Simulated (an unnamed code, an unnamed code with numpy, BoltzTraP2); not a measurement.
# Strain and the band edges of CaC2, part 2 of 2

What does a small strain do to the gap and valleys of CaC2? The cell was relaxed beforehand at this level; its volume lies 8.4 % under that of the starting entry.

unnamed code; DFT LDA, scalar-relativistic, plane waves, PAW.

So far. Step 5 (Strained cell: uniform, -0.5 %): The pressure is 1.03 GPa.

**8. Strained cell: along z, +0.5 % (continued)**

From the run's Fermi level; bands 1 to 9 are filled. Levels at the listed points:

| k1 | k2 | k3 | band 7 (eV) | band 8 (eV) | band 9 (eV) | band 10 (eV) | band 11 (eV) | band 12 (eV) |
| --- | --- | --- | --- | --- | --- | --- | --- | --- |
| 0 | 0.5 | 0.5 | -3.483 | -2.705 | -2.606 | 1.21 | 2.709 | 3.586 |
| 0.5 | 0 | 0.5 | -3.483 | -2.705 | -2.606 | 1.21 | 2.709 | 3.586 |
| 0.5 | 0.5 | 0 | -3.483 | -2.705 | -2.606 | 1.21 | 2.709 | 3.586 |
| 0 | 0 | 0 | -3.919 | -2.074 | -2.074 | 1.729 | 1.729 | 3.014 |
| -0.5 | -0.5 | -0.5 | -2.861 | -2.861 | -1.209 | 4.542 | 4.612 | 4.82 |

The relaxation ends 0.5 meV an atom lower, with a largest force component of 7.1e-4 eV/Å.

**9. Strained cell: along z, -0.5 %**

The same strain reversed: the difference of the two runs gives the linear term.

The cell differs from the one that the last finished run ended in (a 4.442 → 4.408 Å, b 4.442 → 4.408 Å, c 4.442 → 4.408 Å, α 50.2 → 50.6°, β 50.2 → 50.6°, γ 50.2 → 50.6°).

input.yaml

```yaml
crystal:
  lattice:
    - [1.8851418929, 1.0883873417, 3.833247908]
    - [-1.8851418929, 1.0883873417, 3.833247908]
    - [0.0, -2.1767741963, 3.8332480449]
  atoms:
    - { symbol: Ca, position: [1.0, 0.0, 0.0] }
    - { symbol: C, position: [0.5538702774, 0.5538702774, 0.5538702774] }
    - { symbol: C, position: [0.4461297226, 0.4461297226, 0.4461297226] }
kpoints:
  mp_grid: { grid: [6, 6, 6] }
hamiltonian:
  xc: lda
scf:
  occupations: { method: gaussian, width: 0.01 }
  n_extra_bands: 7
output:
  forces: true
  stress: true
  eigenvalues: true
  eigenstates:
    kpoints:
      - [-4.398e-06, 0.5, 0.5]
      - [0.5, -4.398e-06, 0.5]
      - [0.5, 0.5, -4.398e-06]
      - [0.0, 0.0, 0.0]
      - [-0.499979813, -0.499979813, -0.499979813]
  write_potential: true
  volumetric_format: npy
relax:
  adjacent_minimum: "off"
  f_tol: 0.002
  max_steps: 30
```

On the command line:

```
> dft run input.yaml --threads 2 --pin off --max-ram 5120MiB --backend cpu --events-out ev --progress --plain --runs-dir out
```

Numbers of over 12 decimals in the logs are rounded to 6 here.

Log:

```text
[...]
Crystal: 3 atoms, lattice volume = 47.190 Å³
Basis set: ecut = 420 eV, 925 PW (Γ)
Bands: 16, of which v1, the nominal top of the filled ones, is band 9 counted from 1 (8 counted from 0)
Symmetry: 12 space group operations
[...]
k-points: 32 of 216
[...]
k-point 31: bands = [... 5 lower, -0.5502, 3.0751, 3.0751, 4.8358, 10.5019, 10.6902, 10.8576, 10.8576, ... 3 higher]
--- Relaxed structure (4 steps of the walk, 4 accepted, 0 SCFs on fresh bases) ---
  F+E_penalty+E_count = -2258.18700384 eV   max|allowed force component| = 6.650e-4 eV/Å
  atoms:
    - { symbol: Ca, position: [1.0, 1.1102230246251565e-16, 0.0] }
    - { symbol: C, position: [0.554128, 0.554128, 0.554128] }
    - { symbol: C, position: [0.445872, 0.445872, 0.445872] }
[key lines of the parts left out:]
SCF converged after 6 iterations
Free energy (F): -2258.187004 eV
Fermi energy:    6.031146 eV
P = ⅓ Tr σ = 0.3441 GPa (3.441 kbar)
```

Run time: 3.4 s. Hardware: 2 threads of Arm Neoverse V1, shared host; peak memory 0.3 GiB; 6.3 s of CPU time.

From the run's Fermi level; bands 1 to 9 are filled. Levels at the listed points:

| k1 | k2 | k3 | band 7 (eV) | band 8 (eV) | band 9 (eV) | band 10 (eV) | band 11 (eV) | band 12 (eV) |
| --- | --- | --- | --- | --- | --- | --- | --- | --- |
| 0 | 0.5 | 0.5 | -3.52 | -2.746 | -2.677 | 1.195 | 2.679 | 3.568 |
| 0.5 | 0 | 0.5 | -3.52 | -2.746 | -2.677 | 1.195 | 2.679 | 3.568 |
| 0.5 | 0.5 | 0 | -3.52 | -2.746 | -2.677 | 1.195 | 2.679 | 3.568 |
| 0 | 0 | 0 | -3.912 | -2.136 | -2.136 | 1.653 | 1.653 | 2.971 |
| -0.5 | -0.5 | -0.5 | -2.956 | -2.956 | -1.195 | 4.471 | 4.659 | 4.826 |

The relaxation ends 0.5 meV an atom lower, with a largest force component of 6.7e-4 eV/Å.

**10. Deformation potentials**

Levels of different cells share no zero. Differences between bands need none; single edges are taken against the potential at the nuclei and a deep semicore band.

This step: DFT LDA, scalar-relativistic, plane waves, PAW (unnamed code with numpy post-processing).

This step gave:

```
conduction volume potential             : 4.823 eV, from the deepest semicore band
valence volume potential                : 2.81 eV, from the deepest semicore band
longitudinal constants                  : 115.4, 115.4, 115 GPa, along x, y and z of the run's Cartesian frame, ions relaxed
modulus for uniform scaling (Voigt)     : 66.8 GPa
bulk modulus                            : 66.7 GPa
volume deformation potential of the gap : 2.013 eV, dE_gap/dlnV
pressure coefficient of the gap         : -29.7 meV/GPa
```

Central differences at +-0.005; hydro per unit volume strain; mean over a degenerate set; potential at the nuclei: smooth potential under a Gaussian of 0.2 Å, mean over atoms; neither reference gives absolute potentials. Deformation, by row:

| strain | band | point | kx (Å⁻¹) | ky (Å⁻¹) | kz (Å⁻¹) | dE/d(strain), from the electrostatic potential at the nuclei (eV) | the same from the deepest semicore band (eV) | lowest branch less the mean (eV) | highest branch less the mean (eV) |
| --- | --- | --- | --- | --- | --- | --- | --- | --- | --- |
| hydro | conduction | F | 0.833 | 0.481 | -0.544 | 2.568 | 4.823 | - | - |
| hydro | conduction | Γ | 0 | 0 | 0 | 3.186 | 5.441 | 0 | 0 |
| hydro | valence | T | 0 | 0 | -0.815 | 0.555 | 2.81 | - | - |
| xx | conduction | F | 0.833 | 0.481 | -0.544 | 3.741 | 5.93 | - | - |
| xx | conduction | F | 0 | -0.962 | -0.544 | 5.366 | 7.554 | - | - |
| xx | conduction | Γ | 0 | 0 | 0 | 2.107 | 4.296 | -2.641 | 2.641 |
| xx | valence | T | 0 | 0 | -0.815 | 2.614 | 4.803 | - | - |
| zz | conduction | F | 0.833 | 0.481 | -0.544 | -0.866 | 1.525 | - | - |
| zz | conduction | Γ | 0 | 0 | 0 | 5.375 | 7.766 | 0 | 0 |
| zz | valence | T | 0 | 0 | -0.815 | -3.671 | -1.279 | - | - |

One per cent more volume, by uniform scaling, moves the gap of 2.40 eV by +20 meV.

**11. Outcome**

```
conduction volume potential             : 4.823 eV, from the deepest semicore band
valence volume potential                : 2.81 eV, from the deepest semicore band
longitudinal constants                  : 115.4, 115.4, 115 GPa, along x, y and z of the run's Cartesian frame, ions relaxed
modulus for uniform scaling (Voigt)     : 66.8 GPa
bulk modulus                            : 66.7 GPa
volume deformation potential of the gap : 2.013 eV, dE_gap/dlnV
pressure coefficient of the gap         : -29.7 meV/GPa
```

What this shows: The gap changes by 2.01 eV per unit of uniform volume strain, and by -30 meV per GPa of hydrostatic pressure. Uniform shrinking of the cell narrows the gap. Differences between bands need no reference. Shifts of a single edge depend on the reference, and neither one used here is absolute. Principal masses come from a fit over all directions and scatter against single directions by up to about 15 % where the bands are not parabolic.

[Launcher and loader lines and one remark on files are left out of these logs.]

[Logs are printed without paths, hosts, clocks, repeated set-up lines and the standing remarks that a program may print on its own settings, such as how far it seeks lower states.]

[Hosts, paths, dates, database ids (printed as entryN), source tags and the programs' standing remarks are cut or masked in the printed files.]
